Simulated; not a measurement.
**Optical spectrum of InP, level by level**

How far do the settings move the optical read-outs of InP? The cell comes from an older database entry, whose edges can differ from later determinations, mostly by under a per cent.

Program: an electronic-structure code. Level of theory: DFT, PBE, plane-wave PAW, default files, scalar-relativistic, independent-particle optical response without local fields. Results are calculated unless marked as measured.

The database entry behind the starting cell differs from later determinations by our own check (0.1 to 0.3 % short, probably kX units), so it need not match the best structure at ambient conditions.

## 1. Set-up

It takes space group F-43m (No. 216, cubic). The conventional cell has a = 5.861 Å, b = 5.861 Å, c = 5.861 Å, α = 90.00°, β = 90.00°, γ = 90.00°. Nearest to In lie 4 P at 2.54 Å. Nearest to P lie 4 In at 2.54 Å. Farther neighbours are not listed.

## 2. Spectrum

The spectrum is a sum over vertical transitions between filled and empty bands at the fixed density, so many empty bands are needed.

Contents of input.yaml:

```yaml
crystal:
  lattice:
    - [0.0, 2.9305, 2.9305]
    - [2.9305, 0.0, 2.9305]
    - [2.9305, 2.9305, 0.0]
  atoms:
    - { symbol: In, position: [0.0, 0.0, 0.0] }
    - { symbol: P, position: [0.75, 0.75, 0.75] }
kpoints:
  mp_grid: { grid: [7, 7, 7] }
scf:
  occupations: { method: fixed }
hamiltonian:
  xc: pbe
  pseudopotentials: { kind: paw }
output:
  optics:
    e_range: [0, 20]
    de: 0.05
    sigma: 0.1
    nscf_kmesh: { grid: [10, 10, 10] }
    bands: { spectra_wanted_up_to: 20 }
```

The run is started by

```
dft run input.yaml --threads 4 --pin off --max-ram 8192MiB --backend cpu --events-out ev --progress --plain --runs-dir out
```

Numbers of over 12 decimals in the logs are rounded to 6 here.

Log:

```text
[...]
Crystal: 2 atoms, lattice volume = 50.333 Å³
Basis set: ecut = 420 eV, 941 PW (Γ)
Bands: 13, of which v1, the nominal top of the filled ones, is band 9 counted from 1 (8 counted from 0)
[...]
Space group: F-43m (ITA 216), of the structure as read, at distance tolerance 3.7e-5 Å
k-points: 20 of 343 (time reversal used)
[...]
preconditioner: auto → none  [insulator: Δε(μ)=0.702 eV  Ē_g=14.743 eV  n_scr=14 (ndim 8)  ℏωp=22.2 eV  f_vac=0.021  ε∞_Penn≈3.3]
[...]
SCF 1 converged in 8 iterations: F = -6353.978111 eV  dr2 = 9.78e-12
[...]
SCF converged after 8 iterations
Free energy (F): -6353.978111 eV
[...]
Fermi energy:    6.998129 eV
[...]
(head of the table of spectra)
# eps_inf(xx yy zz) = 11.393923 11.393923 11.393923
# eps_inf_bands = all
# eps_inf_summed_bands(xx yy zz) = 11.323567 11.323567 11.323567
# eps_inf_completed(xx yy zz) = 11.393923 11.393923 11.393923
# k_sum = mesh_cells
# eps2_relative_error = 0.0023
# eps_inf_relative_error = 0.0037
# f_sum_n_eff(xx yy zz) = 12.796312 12.796312 12.796312 of n_electrons = 18.000000
# f_sum_n_eff_momentum_only(xx yy zz) = 9.853826 9.853826 9.853826
# n_bands = 35
# n_bands_set_by = photon_energy
# valid_up_to_ev = 30.575859
# evaluated_top_ev = 47.950000
# all_electron_strengths = true
# band_completion = completed
# lanczos_steps = 7
# wanted_up_to_ev = 20.000000
# change_inside_cells = 0.0009 (estimated)
```

Elapsed: 6.8 s, on 4 threads of Arm Neoverse V2, shared host; peak memory 0.61 GiB; 25 s of CPU time.

Read-outs, printed or worked out from the files:

| Property | Result |
| --- | --- |
| electronic dielectric constant ε∞, mean over x, y and z (by symmetry where fewer were run) | 11.39 |
| absorption onset, first axis (α over 10⁴ cm⁻¹, or the direct gap if that lies higher) | 0.8193 eV |
| main peak of Im epsilon, first axis | 4.297 eV |
| centre of weight of the strongest loss peak in the window | 14.12 eV |
| photocurrent from vertical transitions in a film 500 nm thick on a perfect mirror (two passes), AM1.5G, no front reflection, all carriers collected | 54.08 mA/cm² |
| least direct gap on the mesh | 0.7148 eV |
| bands summed | 35 |
| spectra valid up to | 30.58 eV |
| program's estimate of the k-sum error in Im epsilon | 0.23 % |
| electrons in the f-sum | 12.80 |

The Im ε, any direction has structure finer than the step of the table below, so its rows give means over 1 eV, whole bins alone (the curve runs from 0 to 20 eV). Peaks (eV: height): 2.5: 12.6, 4.3: 32.4, 5.6: 12.7.

Im ε, any direction against photon energy; means over each step:

| photon energy (eV) | Im ε, any direction |
| --- | --- |
| 1 | 1.12 |
| 2 | 4.18 |
| 3 | 10.2 |
| 4 | 17.9 |
| 5 | 11.7 |
| 6 | 8.51 |
| 7 | 3.85 |
| 8 | 2.47 |
| 9 | 1.54 |
| 10 | 1.11 |
| 11 | 0.651 |
| 12 | 0.477 |
| 13 | 0.387 |
| 14 | 0.226 |
| 15 | 0.179 |
| 16 | 0.230 |
| 17 | 0.308 |
| 18 | 0.260 |
| 19 | 0.381 |

## 3. Spin-orbit coupling

Does spin-orbit coupling matter here? It needs spinor wave functions, so it costs several times more.

This step: DFT, PBE, plane-wave PAW, default files, with spin-orbit coupling, independent-particle optical response without local fields.

input.yaml, as its differences from that of step 2:

```diff
@@ -14,3 +14,6 @@
   xc: pbe
-  pseudopotentials: { kind: paw }
+  pseudopotentials: { kind: paw_fr }
+magnetization:
+  noncollinear: true
+  spin_orbit: true
 output:
```

Log:

```text
[...]
Crystal: 2 atoms, lattice volume = 50.333 Å³
Basis set: ecut = 420 eV, 941 PW (Γ)
Bands: 26, of which v1, the nominal top of the filled ones, is band 18 counted from 1 (17 counted from 0)
[...]
k-points: 20 of 343 (time reversal used)
[...]
SCF 1 converged in 9 iterations: F = -6355.904513 eV  dr2 = 5.15e-13
[...]
SCF converged after 9 iterations
Magnetization: |M| = 0.0000 μB,  M = (+0.0000, +0.0000, +0.0000) μB
[...]
Free energy (F): -6355.904513 eV
[...]
Fermi energy:    7.027061 eV
[...]
(head of the table of spectra)
# eps_inf(xx yy zz) = 11.399260 11.399260 11.399260
# eps_inf_bands = all
# eps_inf_summed_bands(xx yy zz) = 11.328919 11.328919 11.328919
# eps_inf_completed(xx yy zz) = 11.399260 11.399260 11.399260
# k_sum = mesh_cells
# eps2_relative_error = 0.0020
# eps_inf_relative_error = 0.0037
# f_sum_n_eff(xx yy zz) = 12.800367 12.800367 12.800367 of n_electrons = 18.000000
# f_sum_n_eff_momentum_only(xx yy zz) = 9.855963 9.855963 9.855963
# n_bands = 70
# n_bands_set_by = photon_energy
# valid_up_to_ev = 30.592505
# evaluated_top_ev = 48.350000
# all_electron_strengths = true
# band_completion = completed
# lanczos_steps = 7
# wanted_up_to_ev = 20.000000
# change_inside_cells = 0.0009 (estimated)
```

The job ended after 41 s (4 threads; peak memory 1.2 GiB).

This step gave:

- electronic dielectric constant ε∞, mean over x, y and z (by symmetry where fewer were run): 11.40
- absorption onset, first axis (α over 10⁴ cm⁻¹, or the direct gap if that lies higher): 0.8239 eV
- main peak of Im epsilon, first axis: 4.300 eV
- centre of weight of the strongest loss peak in the window: 14.10 eV
- photocurrent from vertical transitions in a film 500 nm thick on a perfect mirror (two passes), AM1.5G, no front reflection, all carriers collected: 54.37 mA/cm²
- least direct gap on the mesh: 0.6867 eV
- bands summed: 70
- spectra valid up to: 30.59 eV
- program's estimate of the k-sum error in Im epsilon: 0.2 %

The Im ε has structure finer than the step of the table below, so its rows give means over 0.5 eV, whole bins alone (the curve runs from 0 to 20 eV). Peaks (eV: height): base run 2.55: 12.6, 4.30: 32.4, 5.60: 12.7; spin-orbit coupling 2.60: 12.3, 4.30: 31.9, 5.60: 12.8.

The runs together. Table of Im ε by photon energy; means over each step:

| photon energy (eV) | base run | spin-orbit coupling |
| --- | --- | --- |
| 0.5 | 0.0683 | 0.0769 |
| 1.0 | 1.26 | 1.25 |
| 1.5 | 2.01 | 2.02 |
| 2.0 | 3.30 | 3.34 |
| 2.5 | 10.1 | 10.0 |
| 3.0 | 10.0 | 10.0 |
| 3.5 | 8.61 | 8.64 |
| 4.0 | 17.9 | 18.0 |
| 4.5 | 21.3 | 21.1 |
| 5.0 | 11.0 | 11.1 |
| 5.5 | 10.5 | 10.6 |
| 6.0 | 8.17 | 7.99 |
| 6.5 | 5.27 | 5.31 |
| 7.0 | 3.76 | 3.78 |
| 7.5 | 2.98 | 2.99 |
| 8.0 | 2.39 | 2.39 |
| 8.5 | 2.06 | 2.06 |
| 9.0 | 1.44 | 1.45 |
| 9.5 | 1.36 | 1.36 |
| 10.0 | 1.13 | 1.13 |
| 10.5 | 0.823 | 0.827 |
| 11.0 | 0.621 | 0.627 |
| 11.5 | 0.559 | 0.555 |
| 12.0 | 0.467 | 0.471 |
| 12.5 | 0.450 | 0.453 |
| 13.0 | 0.406 | 0.407 |
| 13.5 | 0.270 | 0.273 |
| 14.0 | 0.217 | 0.220 |
| 14.5 | 0.215 | 0.215 |
| 15.0 | 0.175 | 0.179 |
| 15.5 | 0.166 | 0.191 |
| 16.0 | 0.235 | 0.249 |
| 16.5 | 0.298 | 0.298 |
| 17.0 | 0.321 | 0.266 |
| 17.5 | 0.250 | 0.272 |
| 18.0 | 0.222 | 0.289 |
| 18.5 | 0.388 | 0.309 |
| 19.0 | 0.356 | 0.420 |
| 19.5 | 0.397 | 0.340 |

ε∞ stays at 11.4, the least direct gap goes from 0.715 to 0.687 eV, the onset goes from 0.819 to 0.824 eV and the main peak stays at 4.30 eV, at 6.0 times the base run's time.

## 4. Static response with local fields, r2SCAN

A static field by perturbation theory: the induced potential is included, and the Born charges come with it.

This step: DFT, r2SCAN, plane-wave PAW, default files, scalar-relativistic, static field response by perturbation theory with local fields.

input.yaml, the sections that differ from step 3:

```yaml
hamiltonian:
  xc: r2scan
  pseudopotentials: { kind: paw }
dielectric: {}
# crystal, kpoints, scf: as in step 3
# magnetization: removed
# output: removed
```

Log:

```text
[...]
Crystal: 2 atoms, lattice volume = 50.333 Å³
Basis set: ecut = 500 eV, 1243 PW (Γ), exchange–correlation on 128×128×128 points (64 copies of the dense FFT grid, shifted against one another)
Bands: 13, of which v1, the nominal top of the filled ones, is band 9 counted from 1 (8 counted from 0)
[...]
k-points: 64 of 343 (irreducible under 4 space group operations, time reversal used)
[...]
SCF 1 converged in 8 iterations: F = -6371.729557 eV  dr2 = 4.12e-11
[...]
DFPT response loops at Γ: preconditioner auto → none (the input reference at scf.mixing.eps_inf says where Resta's filter doesn't serve); β = 0.50; Broyden in place of MSR1
[...]
Bands: 10, of which v1, the nominal top of the filled ones, is band 9 counted from 1 (8 counted from 0)
k-points: 110
[...]
SCF 1 converged in 4 iterations: F = -6371.729207 eV  dr2 = 3.82e-9
[...]
SCF converged after 8 iterations
Free energy (F): -6371.729557 eV
[...]
Fermi energy:    6.819524 eV
[...]
ε∞ (high-frequency dielectric tensor):
[...]
solved inside a basis spanned on kpoints, on 10×10×10 k-points transformed towards the longest dipole: ε∞ is read to err by 2.9e-2, Z* by 1.3e-2 e (field_mesh: kpoints solves on kpoints); Z* is corrected for what the basis lacks
```

Run time: 29 s. Hardware: 4 threads; peak memory 0.94 GiB.

Read-outs, printed or worked out from the files:

```
electronic dielectric constant ε∞, mean over x, y and z (by symmetry where fewer were run) : 9.499
```

ε∞ with local fields:

```
9.50 0.00 0.00
0.00 9.50 0.00
0.00 0.00 9.50
```

Diagonal elements. Born, by row:

| atom | Z*xx (e) | Z*yy (e) | Z*zz (e) |
| --- | --- | --- | --- |
| In1 | 2.545 | 2.545 | 2.545 |
| P2 | -2.545 | -2.545 | -2.545 |

The ε∞ with local fields is isotropic, 9.50.

## 5. Norm-conserving files

Norm-conserving potentials need a higher cutoff and treat the core region otherwise than PAW, so they check the potentials.

This step: DFT, PBE, plane waves, norm-conserving files, scalar-relativistic, independent-particle optical response without local fields.

input.yaml, the sections that differ from step 4:

```yaml
hamiltonian:
  xc: pbe
  pseudopotentials: { kind: nc }
output:
  optics:
    e_range: [0, 20]
    de: 0.05
    sigma: 0.1
    nscf_kmesh: { grid: [10, 10, 10] }
    bands: { spectra_wanted_up_to: 20 }
# crystal, kpoints, scf: as in step 4
# dielectric: removed
```

Log:

```text
[...]
Crystal: 2 atoms, lattice volume = 50.333 Å³
Basis set: ecut = 952.398519 eV, 3383 PW (Γ)
Bands: 13, of which v1, the nominal top of the filled ones, is band 9 counted from 1 (8 counted from 0)
[...]
k-points: 20 of 343 (time reversal used)
[...]
SCF 1 converged in 7 iterations: F = -1996.535793 eV  dr2 = 1.25e-8
[...]
SCF converged after 7 iterations
Free energy (F): -1996.535793 eV
[...]
Fermi energy:    7.149314 eV
[...]
(head of the table of spectra)
# eps_inf(xx yy zz) = 11.478078 11.478078 11.478078
# eps_inf_bands = all
# eps_inf_summed_bands(xx yy zz) = 11.387932 11.387932 11.387932
# eps_inf_completed(xx yy zz) = 11.478078 11.478078 11.478078
# k_sum = mesh_cells
# eps2_relative_error = 0.0023
# eps_inf_relative_error = 0.0037
# f_sum_n_eff(xx yy zz) = 13.681548 13.681548 13.681548 of n_electrons = 18.000000
# f_sum_n_eff_momentum_only(xx yy zz) = 12.458322 12.458322 12.458322
# n_bands = 35
# n_bands_set_by = photon_energy
# valid_up_to_ev = 30.107439
# evaluated_top_ev = 47.750000
# band_completion = completed
# lanczos_steps = 11
# wanted_up_to_ev = 20.000000
# change_inside_cells = 0.0007 (estimated)
```

The job ended after 15 s (4 threads; peak memory 0.76 GiB).

Read-outs, printed or worked out from the files:

```
electronic dielectric constant ε∞, mean over x, y and z (by symmetry where fewer were run)                                                          : 11.48
absorption onset, first axis (α over 10⁴ cm⁻¹, or the direct gap if that lies higher)                                                               : 0.8110 eV
main peak of Im epsilon, first axis                                                                                                                 : 4.293 eV
centre of weight of the strongest loss peak in the window                                                                                           : 13.84 eV
photocurrent from vertical transitions in a film 500 nm thick on a perfect mirror (two passes), AM1.5G, no front reflection, all carriers collected : 54.49 mA/cm²
least direct gap on the mesh                                                                                                                        : 0.7055 eV
bands summed                                                                                                                                        : 35
spectra valid up to                                                                                                                                 : 30.11 eV
program's estimate of the k-sum error in Im epsilon                                                                                                 : 0.23 %
electrons in the f-sum                                                                                                                              : 13.68
```

The Im ε has structure finer than the step of the table below, so its rows give means over 0.5 eV, whole bins alone (the curve runs from 0 to 20 eV). Peaks (eV: height): base run 2.55: 12.6, 4.30: 32.4, 5.60: 12.7; norm-conserving files 2.55: 12.6, 4.30: 32.4, 5.60: 12.8.

The runs together. Im ε against photon energy; means over each step:

```csv
photon energy (eV),base run,norm-conserving files
0.5,0.0683,0.0794
1.0,1.26,1.29
1.5,2.01,2.03
2.0,3.30,3.33
2.5,10.1,10.1
3.0,10.0,9.99
3.5,8.61,8.58
4.0,17.9,18.0
4.5,21.3,21.1
5.0,11.0,11.0
5.5,10.5,10.6
6.0,8.17,8.21
6.5,5.27,5.30
7.0,3.76,3.78
7.5,2.98,3.01
8.0,2.39,2.42
8.5,2.06,2.08
9.0,1.44,1.45
9.5,1.36,1.36
10.0,1.13,1.14
10.5,0.823,0.827
11.0,0.621,0.625
11.5,0.559,0.562
12.0,0.467,0.471
12.5,0.450,0.457
13.0,0.406,0.415
13.5,0.270,0.276
14.0,0.217,0.220
14.5,0.215,0.218
15.0,0.175,0.176
15.5,0.166,0.164
16.0,0.235,0.246
16.5,0.298,0.342
17.0,0.321,0.404
17.5,0.250,0.306
18.0,0.222,0.273
18.5,0.388,0.513
19.0,0.356,0.494
19.5,0.397,0.568
```

ε∞ goes from 11.4 to 11.5, the least direct gap goes from 0.715 to 0.705 eV, the onset goes from 0.819 to 0.811 eV and the main peak hardly moves (4.297 to 4.293 eV), at 2.3 times the base run's time.

## 6. Runs side by side

Missteps, static runs and runs along another axis are left out of this table.

Times are for 4 threads of Arm Neoverse V2, shared host. The runs compared:

| no. | run | least direct gap on the mesh (eV) | electronic dielectric constant ε∞, mean over x, y and z (by symmetry where fewer were run) | centre of weight of the strongest loss peak in the window (eV) | absorption onset, first axis (α over 10⁴ cm⁻¹, or the direct gap if that lies higher) (eV) | time | memory (GiB) |
| --- | --- | --- | --- | --- | --- | --- | --- |
| 1 | spectrum | 0.7148 | 11.39 | 14.12 | 0.8193 | 6.8 s | 0.61 |
| 2 | spin-orbit coupling | 0.6867 | 11.40 | 14.10 | 0.8239 | 41 s | 1.2 |
| 3 | norm-conserving files | 0.7055 | 11.48 | 13.84 | 0.8110 | 15 s | 0.76 |

## 7. Summary of results

```json
{
  "electronic dielectric constant ε∞, mean over x, y and z (by symmetry where fewer were run) (independent particles)": "11.4",
  "absorption onset, first axis (α over 10⁴ cm⁻¹, or the direct gap if that lies higher)": "0.819 eV",
  "main peak of Im epsilon, first axis": "4.30 eV",
  "centre of weight of the strongest loss peak in the window, first axis": "14.1 eV",
  "photocurrent from vertical transitions in a film 500 nm thick on a perfect mirror (two passes), AM1.5G, no front reflection, all carriers collected": "54.1 mA/cm²",
  "electronic dielectric constant ε∞, mean over x, y and z (by symmetry where fewer were run) (static response with local fields, r2SCAN)": "9.50"
}
```

ε∞ changes by under 1 % in “norm-conserving files” and “spin-orbit coupling”. The absorption coefficient passes 10⁴ cm⁻¹ at 0.82 eV, in the infrared, so it absorbs across the visible. Across the runs of step 6 the least direct gap on the mesh runs from 0.687 eV (spin-orbit coupling) to 0.715 eV (spectrum), while the wall time spans a factor of 6.0. In the base spectrum excitons and phonon-assisted transitions are missing, and so are local fields; PBE gaps are as a rule too small, which pulls the onset down and ε∞ up. In the base run ε includes the program's bounded estimate of what the bands above those summed add. Spin-orbit coupling is left out of the base run although heavy atoms are present.

[Logs are printed without paths, hosts, clocks, repeated set-up lines and the standing remarks that a program may print on its own settings, such as how far it seeks lower states.]

[Hosts, paths, dates, database ids (printed as entryN), source tags and the programs' standing remarks are cut or masked in the printed files.]
